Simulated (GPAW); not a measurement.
# Angle-resolved view of bilayer T-TaS2, part 3 of 5

Wanted: the bands by layer, the work function or ionisation potential, and valence spectra of bilayer T-TaS2. The plain 1×1 cell leaves out the charge-density wave that the real sheet forms. Spin–orbit coupling is left out of the bands unless a step names it.

GPAW 26.7.0; DFT, LDA, PAW datasets of GPAW, plane waves, scalar-relativistic.

So far, work function, upper face (eV): step 3 (relaxation) 5.33.

## 4. Bands by layer

This is the main run. States are solved along the surface zone's path and weighed by where they lie along the normal, since photoemission sees the top layers.

The input, run.py:

```python
import json
import numpy as np
from ase import Atoms
from ase.parallel import paropen
from gpaw import GPAW, PW, FermiDirac, Mixer, MixerDif, setup_paths

atoms = Atoms(['S', 'Ta', 'S', 'S', 'Ta', 'S'],
              cell=[[3.294914, 1e-06, 0.0], [-1.647456, 2.853476, 0.0], [0.0, 0.0, 24.379711]],
              scaled_positions=[[0.333332, 0.666656, 0.683671], [0.666668, 0.333337, 0.620902], [7e-06, -1.6e-05, 0.558226], [0.666666, 0.33334, 0.441845], [2e-06, -7e-06, 0.379118], [0.333327, 0.666681, 0.316298]],
              pbc=(True, True, True))
params = dict(mode=PW(420),
              xc='LDA',
              kpts={'size': (12, 12, 1), 'gamma': True},
              occupations=FermiDirac(0.05),
              nbands=-8,
              maxiter=200,
              txt='gs.txt',
              mixer=Mixer(0.05, 8, 80))
atoms.calc = calc = GPAW(**params)
atoms.get_potential_energy()
ef = calc.get_fermi_level()
nk, ns = len(calc.get_ibz_k_points()), calc.get_number_of_spins()
out = dict(free=atoms.get_potential_energy(force_consistent=True), ef=ef, nel=calc.get_number_of_electrons(), cell=atoms.cell[:], frac=atoms.get_scaled_positions(wrap=False),
           eig=[[calc.get_eigenvalues(k, s) for k in range(nk)] for s in range(ns)], forces=atoms.get_forces(apply_constraint=False))
out['v'] = calc.get_electrostatic_potential().mean(axis=(0, 1))
out['site_potential'] = calc.get_atomic_electrostatic_potentials()
dos = calc.dos(shift_fermi_level=False)
e = ef + np.arange(-30, 12, 0.05)
out['e'], out['dos'] = e - ef, dos.raw_dos(e, width=0.15)
kpts = [[0.333333, 0.333333, 0.0], [0.316667, 0.316667, 0.0], [0.3, 0.3, 0.0], [0.283333, 0.283333, 0.0], ..., [0.35, 0.3, 0.0]]  # list cut here
bands = calc.fixed_density(kpts=kpts, symmetry='off', txt='bands.txt', convergence={'bands': -2})
out['band_e'] = [[bands.get_eigenvalues(k, s) for k in range(len(kpts))] for s in range(ns)]
bands.write('bands.gpw', mode='all')
with paropen('out.json', 'w') as f:
    json.dump(out, f, default=lambda a: a.tolist())
```

Launch:

```
$ OMP_NUM_THREADS=1 mpirun -n 4 gpaw python run.py > run.log
```

Numbers of over 12 decimals in the logs are rounded to 6 here.

What it wrote:

```text
__  _  _
 | _ |_)|_||  |
 |__||  | ||/\| - 26.7.0

units:  Angstrom and eV
cores:  4
OpenMP: True

Versions:

Paths:

Git-hashes:

OMP_NUM_THREADS: 1

Environment variables:
  GPAW_CPUPY:          False
  GPAW_DEBUG:          False
  GPAW_MPI_BACKEND:    cgpaw
  GPAW_MPI_OPTIONS:    None
  GPAW_NO_C_EXTENSION: False
  GPAW_NO_GPU_MPI:     False
  GPAW_TRACE:          False
  GPAW_USE_GPUS:       False

Input parameters:
  mode=PW(ecut=420.0),
  kpts=MonkhorstPack(size=(12, 12, 1), gamma=True),
  maxiter=200,
  mixer=Pulay(name='pulay', nmaxold=8, beta=0.05, weight=80, sigma=0.015, g_ss=None),
  nbands=-8,
  occupations=Occupations(name='fermi-dirac', width=0.05, fixmagmom=False),
  xc=XC(name='LDA')

Diagonalizing LCAO Hamiltonian
Converting LCAO to pw mode

         S

            Ta

       S

            S

       Ta
         S

Atoms  # Å, Bohr magnetons
|   | symbol |         x |         y |         z |    initial magnetic moments |
|---|--------|-----------|-----------|-----------|-----------------------------|
| 0 |      S |  0.000014 |  1.902287 | 16.667701 | ( 0.0000,  0.0000,  0.0000) |
| 1 |     Ta |  1.647456 |  0.951170 | 15.137411 | ( 0.0000,  0.0000,  0.0000) |
| 2 |      S |  0.000049 | -0.000046 | 13.609389 | ( 0.0000,  0.0000,  0.0000) |
| 3 |      S |  1.647444 |  0.951178 | 10.772053 | ( 0.0000,  0.0000,  0.0000) |
| 4 |     Ta |  0.000018 | -0.000020 |  9.242787 | ( 0.0000,  0.0000,  0.0000) |
| 5 |      S | -0.000044 |  1.902359 |  7.711254 | ( 0.0000,  0.0000,  0.0000) |

Unit cell  # Å
| periodic |         x |        y |         z |   lengths |     angles |
|----------|-----------|----------|-----------|-----------|------------|
|      yes |  3.294914 | 0.000001 |  0.000000 |  3.294914 |  90.000000 |
|      yes | -1.647456 | 2.853476 |  0.000000 |  3.294911 |  90.000000 |
|      yes |  0.000000 | 0.000000 | 24.379711 | 24.379711 | 119.999996 |

Number of symmetries: 1
Symmetry operations  # r_c * U_cc + t_c -> r_c
|   | kind |            matrix            |
|---|------|------------------------------|
| 0 |  E   |  1, 0, 0,  0, 1, 0,  0, 0, 1 |

BZ-sampling:
  Number of BZ points: 144
  Number of IBZ points: 74

  Monkhorst-Pack size: [12, 12, 1]
  Monkhorst-Pack shift: [0.041667, 0.041667, 0.0]

K-points  # in reciprocal-cell coordinates
|     |                                coordinates |     weight |
|-----|--------------------------------------------|------------|
|   0 | ( -0.00000000,  -0.00000000,   0.00000000) | 0.00694444 |
|   1 | ( -0.00000000,   0.08333333,   0.00000000) | 0.01388889 |
|   2 | ( -0.00000000,   0.16666667,   0.00000000) | 0.01388889 |
|   3 | ( -0.00000000,   0.25000000,   0.00000000) | 0.01388889 |
|   4 | ( -0.00000000,   0.33333333,   0.00000000) | 0.01388889 |
|   5 | ( -0.00000000,   0.41666667,   0.00000000) | 0.01388889 |
|   6 | ( -0.00000000,   0.50000000,   0.00000000) | 0.00694444 |
|   7 | (  0.08333333,  -0.41666667,   0.00000000) | 0.01388889 |
|   8 | (  0.08333333,  -0.33333333,   0.00000000) | 0.01388889 |
|   9 | (  0.08333333,  -0.25000000,   0.00000000) | 0.01388889 |
| ... |                                            |            |
|  73 | (  0.50000000,   0.50000000,   0.00000000) | 0.00694444 |

Plane wave coefficients: 4545
Cutoff: 420.0 eV

Spin-components: 1 (collinear spins)
Bands:           33
Projectors:      32
Spin-degeneracy: 2
Datatype:        complex128

  Storage: CPU
  Wave functions: 177_113_376 bytes (44_278_344 per core)
  Projectors: 139_543_872 bytes (34_885_968 per core)

Parallelization:
  kpt:    4
  domain: 1
  band:   1

Density:
  Valence electrons: 50.0
  Components: 1
  Grid points: [ 16  16 120]
  Charge: 0.0  # |e|

Potential:
  Grid points: [ 16  16 120]

species:
  S:
    name:    Sulfur
    Z:       16.0
    valence: 6
    core:    10
    charge:  0.0  # [|e|]
    file:    S.LDA.gz
    compensation charges:
      type: gauss
      rc: 0.24  # [Å]
      lmax: 2
    cutoffs:
      filter: 1.77  # [Å]
      core: 1.66  # [Å]
    projectors
    | kind |    occ | energy [eV] | rcut [Å] |
    |------|--------|-------------|----------|
    |   3s |  2.000 |     -17.278 |    0.974 |
    |   3p |  4.000 |      -7.106 |    0.979 |
    |    s |        |       9.933 |    0.974 |
    |    p |        |      20.105 |    0.979 |
    |    d |        |       0.000 |    0.900 |

    Using partial waves for S as LCAO basis

  Ta:
    name:    Tantalum
    Z:       73.0
    valence: 13
    core:    60
    charge:  0.0  # [|e|]
    file:    Ta.LDA.gz
    compensation charges:
      type: gauss
      rc: 0.42  # [Å]
      lmax: 2
    cutoffs:
      filter: 2.36  # [Å]
      core: 3.45  # [Å]
    projectors
    | kind |    occ | energy [eV] | rcut [Å] |
    |------|--------|-------------|----------|
    |   5s |  2.000 |     -72.979 |    1.365 |
    |   6s |  2.000 |      -5.599 |    1.365 |
    |   5p |  6.000 |     -39.590 |    1.349 |
    |   6p |  0.000 |      -1.483 |    1.349 |
    |   5d |  3.000 |      -3.794 |    1.307 |
    |    d |        |      23.417 |    1.307 |

    Using partial waves for Ta as LCAO basis

Reference energy: -891142.974937  # eV

eigensolver:
  PPCG
  Converge bands: occupied
  niter=2

density mixing:
  Pulay-Mixer
  Linear mixing parameters: 0.05
  Old densities: 8
  Fourier metric: weight=80, sigma=0.015

occupation numbers:
  Fermi-Dirac:
    width: 0.0500  # eV

poisson solver:
  ecut: 3360.0  # eV

xc functional:
  name: None

Initialization done in: 2.691 s

convergence criteria:
- Maximum [total energy] change in last 3 cyles: 0.0005 eV / valence electron
- Maximum integral of absolute [dens]ity change: 0.0001 electrons / valence electron
- Maximum integral of absolute [eigenst]ate change: 4e-08 eV^2 / valence electron
maximum number of iterations: 200

SCF iterations
|iter     |     time |      energy | eigst |  dens |
|---------|----------|-------------|-------|-------|
|iter:   1|       0s |  -47.987393 | +0.30 |       |
|iter:   2|       4s |  -47.874317 | -1.26 | -1.13 |
|iter:   3|       8s |  -47.221729 | -1.36 | -1.18 |
|iter:   4|      12s |  -47.059214 | -1.73 | -1.40 |
|iter:   5|      16s |  -47.020038 | -2.34 | -1.58 |
|iter:   6|      20s |  -47.017024 | -2.89 | -1.71 |
|iter:   7|      24s |  -47.044998 | -2.28 | -1.79 |
|iter:   8|      28s |  -47.010212 | -2.38 | -1.98 |
|iter:   9|      32s |  -47.010477 | -3.99 | -2.68 |
|iter:  10|      36s |  -47.010317c| -4.84 | -2.87 |
|iter:  11|      40s |  -47.010261c| -4.55 | -3.06 |
|iter:  12|      44s |  -47.010258c| -5.66 | -3.55 |
|iter:  13|      48s |  -47.010254c| -5.90 | -3.57 |
|iter:  14|      52s |  -47.010248c| -6.09 | -3.71 |
|iter:  15|      56s |  -47.010248c| -6.76 | -4.05c|
|iter:  16|      60s |  -47.010247c| -7.14 | -4.10c|
|iter:  17|      65s |  -47.010248c| -7.32 | -4.28c|
|iter:  18|      66s |  -47.010248c| -7.71c| -4.40c|

Converged in 18 steps
SCF loop duration: 70.827 s (3.935 s/step)
Energy contributions relative to reference atoms: (reference = -891142.974937)

Energy contributions:
  Kinetic:          47.311151
  Coulomb:         -49.191275
  Zero:             -0.422896
  External:          0.000000
  Xc:              -44.695897
  Entropy:          -0.022663
  Spinorbit:         0.000000
  ----------------------------
  Free energy:     -47.021579
  Extrapolated:    -47.010248

dipole moment: (-32.104467, 18.535240, 0.000068)  # |e|*Ang

Fermi level: 1.150
Eigenvalues  # (at kpt = [-0.000, -0.000, 0.000])
| band index |      eig [eV] | occ [0-2] |
|------------|---------------|-----------|
|          0 |       -67.294 |     2.000 |
|        ... |               |           |
|         16 |        -2.616 |     2.000 |
|         17 |        -2.616 |     2.000 |
|         18 |        -2.076 |     2.000 |
|         19 |        -0.866 |     2.000 |
|         20 |         0.579 |     2.000 |
|         21 |         0.579 |     2.000 |
|         22 |         0.672 |     2.000 |
|         23 |         0.672 |     2.000 |
|         24 |         1.305 |     0.086 |
|         25 |         1.305 |     0.086 |
|         26 |         1.320 |     0.064 |
|         27 |         1.322 |     0.062 |
|         28 |         1.322 |     0.062 |
|         29 |         1.912 |     0.000 |
|         30 |         5.314 |     0.000 |
|         31 |         5.314 |     0.000 |
|         32 |         5.395 |     0.000 |

No gap
No difference between direct/indirect transitions

Forces  # eV/Ang
|        x |        y |        z |
|----------|----------|----------|
|  0.00002 |  0.00013 |  0.03802 |  # S    0
|  0.00027 | -0.00040 |  0.00433 |  # Ta   1
| -0.00030 |  0.00028 | -0.01358 |  # S    2
|  0.00007 | -0.00012 | -0.00720 |  # S    3
| -0.00039 |  0.00041 | -0.00395 |  # Ta   4
|  0.00032 | -0.00029 | -0.01640 |  # S    5

Force computation time: 0.485  # s

timing:  # [seconds]
  Total:  234.312  # ━━━━━━━━━━━━━━━━━━━━━━━━━━━━━━━━━━━━━━━━━━━━━━━━━━━━━━━━
  Init:     2.254  # ╸
  SCF:     70.827  # ━━━━━━━━━━━━━━━━━
  Forces:   0.485  #

Max RSS: 349.859  # MiB
```

The job ended after 3.9 min (4 MPI ranks of Arm Neoverse V1, shared host).

This step gave:

| Quantity | Value |
| --- | --- |
| work function, upper face | 5.330 eV |
| work function, lower face | 5.330 eV |
| DOS at the Fermi level | 2.81 states/eV/cell |

A(k,E), total over k along the path and E. Zero: Fermi level.

Ten even steps from '_' (0.0 eV⁻¹) to '@' (7.6 eV⁻¹), each cell a mean:
```
__..::....__..::....________..::::::..______..--::......____
____--==++++..__________________________..--==----==--______
__--..____..--::______________________--**++--..::==++**..__
++::__________::::______________..==**++..____________::****
##**--::....____::--..______..--**==..__________________..**
__..++**++----====++++::::::**++..____________________..::__
________::==========**@@@@@@++::____________________..--____
______________________..--::..::--::______________::::______
______________________**##**..____::--::::..____::::________
__________________..++::__::++--..____..::--==--..__________
____________--====**==......====****==----======..__________
______..::--....--==..__..____--::::====....__..--..________
..::::::::__::====..::..__..::::::____..--========**==::::..
++====----****==....__..::..__..==--::....________..====++**
**++==++**--__::==--==##%%##++--::==--==++**++======++++++**
..::==++--::--::..::--..____----....==::::::----------==::..
..==::....==++----..__________..------==::::::------::::--..
@@++====****----::..____________::------::::::......::--++@@
::======::....::....::::..::::....::::--::____________..--::
________________..::....____..::..______::--..____..----____
______________________......________________------::..______
____________________________________________________________
```
Columns: k along the path (Å⁻¹) from 0 to 3.01; rows upwards: E (eV) from -7.7 to 3.7.

A(k,E), top over k along the path and E. Zero: Fermi level.

Values in eV⁻¹, 12 rows by 16 columns, each cell a mean:
```
0.13 0.88 1.04 0.46 0.28 0.11 0.02 0.09 0.31 0.29 0.07 0.52 1.00 0.89 0.43 0.07
0.67 0.33 0.15 0.65 0.34 0.04 0.02 0.03 0.07 0.51 1.33 1.14 0.72 0.84 1.42 0.85
1.59 1.13 0.47 0.40 0.75 0.58 0.15 0.36 1.17 0.96 0.20 0.04 0.03 0.04 0.11 1.32
0.07 0.33 0.96 1.03 1.02 1.45 1.94 1.68 0.59 0.09 0.04 0.03 0.02 0.10 0.58 0.15
0.02 0.03 0.04 0.07 0.09 0.28 1.12 0.71 0.37 0.66 0.51 0.30 0.25 0.55 0.10 0.02
0.02 0.03 0.06 0.39 0.66 1.13 0.31 0.78 0.99 0.80 0.69 0.89 0.90 0.11 0.03 0.02
0.12 0.32 0.55 0.45 0.91 0.50 0.24 0.32 0.67 0.46 0.70 0.62 0.69 0.93 0.35 0.14
1.46 1.18 1.09 1.02 0.75 0.72 1.30 0.91 0.80 0.89 0.65 0.72 0.54 0.66 1.14 1.42
0.45 0.95 0.83 0.80 0.59 0.70 0.36 0.61 0.61 0.71 0.83 0.77 0.97 0.97 1.01 0.50
1.44 0.82 1.16 1.12 0.72 0.23 0.07 0.12 0.50 0.80 0.76 0.53 0.46 0.52 0.62 1.37
0.20 0.43 0.11 0.09 0.29 0.50 0.54 0.56 0.37 0.25 0.37 0.50 0.16 0.32 0.55 0.25
0.02 0.02 0.02 0.01 0.02 0.05 0.14 0.09 0.03 0.02 0.02 0.13 0.47 0.31 0.05 0.02
```
Columns: k along the path (Å⁻¹) from 0 to 3.01; rows upwards: E (eV) from -7.7 to 3.7.

A(k,E), middle over k along the path and E. Zero: Fermi level.

Ten even steps from '_' (0.01 eV⁻¹) to '@' (3.05 eV⁻¹), each cell a mean:
```
__......____........__________........________....__....____
____....::::..____________________________....__......______
__..________....______________________..--..______..::::____
--..__________....______________..::----______________..----
====::....______..::..______..--==--..__________________..--
__..--==--::::----====::::::==--..______________________..__
________..----::::--==**++**--..____________________..::____
______________________..--....::--::______________..::______
______________________**%%##..____..::::....____::..________
__________________..++--__::++--..____....::----..__________
__________..--====++==......====++**==--========..__________
______..::--....--++..__..____==::--====....__..--..________
..::::::::__::--==......__......::____..--========**--::::..
++========++**==..____..::..__..----::....________::======++
++--::::++--..::------++++++==::::==----++++++======++====++
..::++**--::--::..::::______::::....==::....::::::::--==::..
..==--....----::::..__________..::::::::..::::------::--==..
@@++----++**--....______________....::==----::::::::----++@@
--++++++--....::..__..............::::--::____________..==--
________________......______......______::--..____..----____
______________________......______________..--------..______
____________________________________________________________
```
Columns: k along the path (Å⁻¹) from 0 to 3.01; rows upwards: E (eV) from -7.7 to 3.7.

Peaks of A(k,E) at the labelled points: for each region the eleven nearest the zero at most, each over 6 % of that point's highest, and the highest may be left out; weight and spread sum the levels within three half widths or 0.3 eV, so near peaks share levels. Peaks of the spectral function, the first 40 of 81 rows:

```csv
point,weight on,E (eV),A (1/eV),weight near the peak,rms spread of levels (eV)
K,total,-5.56,13.06,5,0.107
K,total,-5.34,10.83,6,0.131
K,total,-3.94,8.455,2,0
K,total,-3.56,8.596,2,0.005
K,total,-3.14,8.246,2,0
K,total,1.54,10.86,5,0.109
K,total,1.7,10.61,6,0.147
K,total,1.86,6.102,3,0.081
K,top,-5.56,2.995,1.613,0.106
K,top,-5.36,4.408,1.736,0.113
K,top,-3.94,2.168,0.493,0
K,top,-3.56,4.008,0.973,0.004
K,top,-3.16,1.835,0.424,0
K,top,1.54,4.361,1.945,0.105
K,top,1.7,4.183,2.315,0.143
K,middle,-5.56,7.083,1.779,0.024
K,middle,-5.26,3.415,0.773,0.017
K,middle,-3.94,4.125,1.015,0
K,middle,-3.56,0.574,0.055,0.005
K,middle,-3.14,4.581,1.151,0
K,middle,1.44,1.986,1.106,0.118
K,middle,1.54,2.173,1.106,0.118
K,middle,1.7,2.195,1.37,0.163
K,middle,1.86,1.476,0.67,0.084
Γ,total,-6.8,4.004,1,0
Γ,total,-6.06,4.057,1,0
Γ,total,-3.78,15.65,4,0.012
Γ,total,-3.22,4.33,1,0
Γ,total,-2.02,4.094,1,0
Γ,total,-0.52,12.22,4,0.046
Γ,total,0.16,19.91,5,0.008
Γ,total,0.76,4.402,1,0
Γ,top,-6.8,1.301,0.324,0
Γ,top,-6.06,1.571,0.388,0
Γ,top,-3.78,5.572,1.422,0.012
Γ,top,-3.22,1.349,0.308,0
Γ,top,-2.02,1.345,0.329,0
Γ,top,-0.54,3.291,1.065,0.046
Γ,top,0.16,7.722,1.945,0.008
Γ,top,0.76,1.181,0.258,0
```

The planar mean, electrostatic potential oscillates, so the rows of the table below give means over windows of 1.93 Å about each position, cut where the curve ends. Its maxima inside the range that stand out by 2 % of the span (Å: eV): 8.3: -6.82, 10.2: -6.90, 12.2: 4.31, 14.2: -6.93, 16.1: -6.85. Its minima: 7.7: -17.6, 9.2: -21.7, 10.8: -17.6, 13.6: -17.6, 15.1: -21.7, 16.7: -17.6.

From the Fermi level. Table of planar mean, electrostatic potential by z; means over each step:

```csv
z (Å),"planar mean, electrostatic potential (eV)"
0.96,5.33
2.90,5.33
4.83,5.31
6.76,-0.684
8.69,-14.2
10.62,-9.43
12.55,-0.0457
14.48,-14.3
16.41,-10.3
18.34,4.48
20.27,5.33
22.20,5.33
24.13,5.33
```

The DOS has structure finer than the step of the table below, so its rows give means over 0.5 eV, whole bins alone (the curve runs from -16.2 to 3.3 eV). Peaks (eV: height): -13.10: 8.38, -5.20: 6.64, -4.70: 5.07, -3.70: 8.82, -2.60: 6.47, 2.50: 4.43, 3.10: 4.60.

DOS against E, zero at the Fermi level; means over each step:

```csv
E (eV),DOS (states/eV/cell)
-15.5,2.0e-4
-15.0,0.227
-14.5,0.927
-14.0,1.19
-13.5,3.43
-13.0,7.12
-12.5,3.08
-12.0,0.0304
-11.5,0
-11.0,0
-10.5,0
-10.0,0
-9.5,0
-9.0,0
-8.5,0
-8.0,0
-7.5,0.00345
-7.0,0.649
-6.5,1.97
-6.0,3.15
-5.5,4.68
-5.0,4.95
-4.5,4.47
-4.0,6.95
-3.5,6.44
-3.0,3.67
-2.5,5.35
-2.0,3.47
-1.5,1.94
-1.0,1.18
-0.5,2.04
0.0,2.82
0.5,2.22
1.0,3.09
1.5,3.00
2.0,2.80
2.5,3.46
3.0,3.68
```

Electrostatic potential energy averaged over the atom's compensation charge by atom:

```csv
atom,electrostatic potential energy averaged over the atom's compensation charge (eV)
S1,-186
Ta2,-91
S3,-186
S4,-186
Ta5,-91
S6,-186
```

(Part 3 of 5 ends here.)

[Logs are printed without paths, hosts, clocks, repeated set-up lines and the standing remarks that a program may print on its own settings, such as how far it seeks lower states.]

[Hosts, paths, dates, database ids (printed as entryN), source tags and the programs' standing remarks are cut or masked in the printed files.]

[Maps of the electrostatic potential energy from the unnamed code leave out the sawtooth potential of an applied field or a dipole correction, so their vacuum need not be flat; work functions include it.]
